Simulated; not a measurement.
Records of electronic-structure calculations.

```cif
data_lavo4
_symmetry_space_group_name_H-M 'P2_1/c'
_symmetry_Int_Tables_number 14
_cell_length_a 6.6612
_cell_length_b 7.2451
_cell_length_c 8.3234
_cell_angle_alpha 90.000
_cell_angle_beta 125.543
_cell_angle_gamma 90.000
_cell_volume 326.85
loop_
_atom_site_label
_atom_site_type_symbol
_atom_site_symmetry_multiplicity
_atom_site_Wyckoff_symbol
_atom_site_fract_x
_atom_site_fract_y
_atom_site_fract_z
_atom_site_occupancy
La1 La 4 e 0.82486 0.15641 0.72185 1
V1 V 4 e 0.31370 0.16528 0.69893 1
O1 O 4 e 0.81951 0.49763 0.74493 1
O2 O 4 e 0.61127 0.27862 0.38215 1
O3 O 4 e 0.65619 0.89458 0.48284 1
O4 O 4 e 0.89084 0.84476 0.88651 1
_calc_subject 'LaVO4 (P2_1/c): the cell at rest'
_calc_method 'DFT PBEsol, scalar-relativistic, plane waves, PAW'
_calc_program 'unnamed code'
_calc_settings_of_one_run 'cutoff 420 eV, 4×4×4 k-mesh, fixed occupations'
_calc_cost '3 runs, 28 s in all on 1 × NVIDIA GB200 with 16 threads of Arm Neoverse V2, shared host (the runs of this entry)'
_calc_notes 'Spin-orbit coupling is left out, which can matter for the heavy elements here.'
_calc_space_group_after_relaxation_within_0p01_a 'P2_1/c'
_calc_lattice_constant_a '6.661 Å'
_calc_lattice_constant_b '7.245 Å'
_calc_lattice_constant_c '8.323 Å'
_calc_volume_per_atom '13.6 Å³'
_calc_gap_on_the_k_mesh '3.55 eV'
```

```cif
data_zras2
_symmetry_space_group_name_H-M 'Pnma'
_symmetry_Int_Tables_number 62
_cell_length_a 6.7579
_cell_length_b 3.6692
_cell_length_c 9.0021
_cell_angle_alpha 90.000
_cell_angle_beta 90.000
_cell_angle_gamma 90.000
_cell_volume 223.21
loop_
_atom_site_label
_atom_site_type_symbol
_atom_site_symmetry_multiplicity
_atom_site_Wyckoff_symbol
_atom_site_fract_x
_atom_site_fract_y
_atom_site_fract_z
_atom_site_occupancy
Zr1 Zr 4 c 0.77126 0.75000 0.83744 1
As1 As 4 c 0.91786 0.75000 0.14620 1
As2 As 4 c 0.87925 0.75000 0.54247 1
_calc_subject 'ZrAs2 (Pnma): the cell at rest'
_calc_method 'DFT PBEsol, scalar-relativistic, plane waves, PAW'
_calc_program 'unnamed code'
_calc_settings_of_one_run 'cutoff 420 eV, 4×8×4 k-mesh, Methfessel-Paxton occupations, smearing width 0.15 eV'
_calc_cost '3 runs, 11 s in all on 1 × NVIDIA GB200 with 16 threads of Arm Neoverse V2, shared host (the runs of this entry)'
_calc_space_group_after_relaxation_within_0p01_a 'Pnma'
_calc_lattice_constant_a '6.758 Å'
_calc_lattice_constant_b '3.669 Å'
_calc_lattice_constant_c '9.002 Å'
_calc_volume_per_atom '18.6 Å³'
```

[Logs are printed without paths, hosts, clocks, repeated set-up lines and the standing remarks that a program may print on its own settings, such as how far it seeks lower states.]

[Hosts, paths, dates, database ids (printed as entryN), source tags and the programs' standing remarks are cut or masked in the printed files.]
